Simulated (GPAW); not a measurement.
Two runs on CsGeCl3 (R3m).

```xyz
5
Lattice="3.8468 2.2210 3.1783 -3.8468 2.2210 3.1783 0.0000 -4.4419 3.1783" Properties=species:S:1:pos:R:3 pbc="T T T"
Cs    0.0000    0.0000    9.5197
Ge    0.0000    0.0000    4.9156
Cl    0.0000   -2.0074    6.1725
Cl   -1.7385    1.0037    6.1725
Cl    1.7385    1.0037    6.1725
```

The cell and positions are those that the Materials Project relaxed with its own functionals (PBE, PBE+U or r2SCAN), kept fixed. Spin-orbit coupling is left out unless a run names it.

The first (GPAW, G0W0 on LDA, PAW, 4×4×4 mesh, 193 bands, screening to 65 eV, Godby-Needs plasmon pole) moved the gap on the mesh from 1.95 eV to 3.27 eV.

Q: What gap does the second give (GPAW, G0W0 on LDA, PAW, 4×4×4 mesh, 193 bands, screening to 65 eV, multipole)?

3.25 eV, that is −0.02 eV from the first. These two treatments agree here; that need not hold for other pole counts or grids.

These stock PAW sets were not made for GW; the filled d or f shell of Ge lies in the frozen core, which bears on start and correction.

In the G0W0 run levels were corrected at 2 k points alone, so a gap called «on the mesh» is the least over those, and an edge elsewhere would be missed.

Measured cost of this study's runs, whether or not they are used above (GPAW, LDA, CsGeCl3, 5 atoms, k-mesh 4×4×4, cutoff 450 eV), all on 4 MPI ranks of AMD EPYC 9R45 (Zen 5), shared host:

| run | bands | screening cutoff | frequencies | wall time |
| --- | --- | --- | --- | --- |
| states at fixed density | 203 | – | – | 43 s |
| G0W0 | 193 | 65 eV | plasmon pole | 79 s |
| G0W0 | 193 | 65 eV | – | 2.2 min |

Each time is that of one step. Some steps read the files of earlier runs, which need not all be listed here.

[Paths, hosts, dates, memory and timing lines, banners, echoed tables and standing remarks are left out of the program output.]

[Logs are printed without paths, hosts, clocks, repeated set-up lines and the standing remarks that a program may print on its own settings, such as how far it seeks lower states.]

[Runs of the session that timed out or met a known fault of the program may be left out.]

[Hosts, paths, dates, database ids (printed as entryN), source tags and the programs' standing remarks are cut or masked in the printed files.]
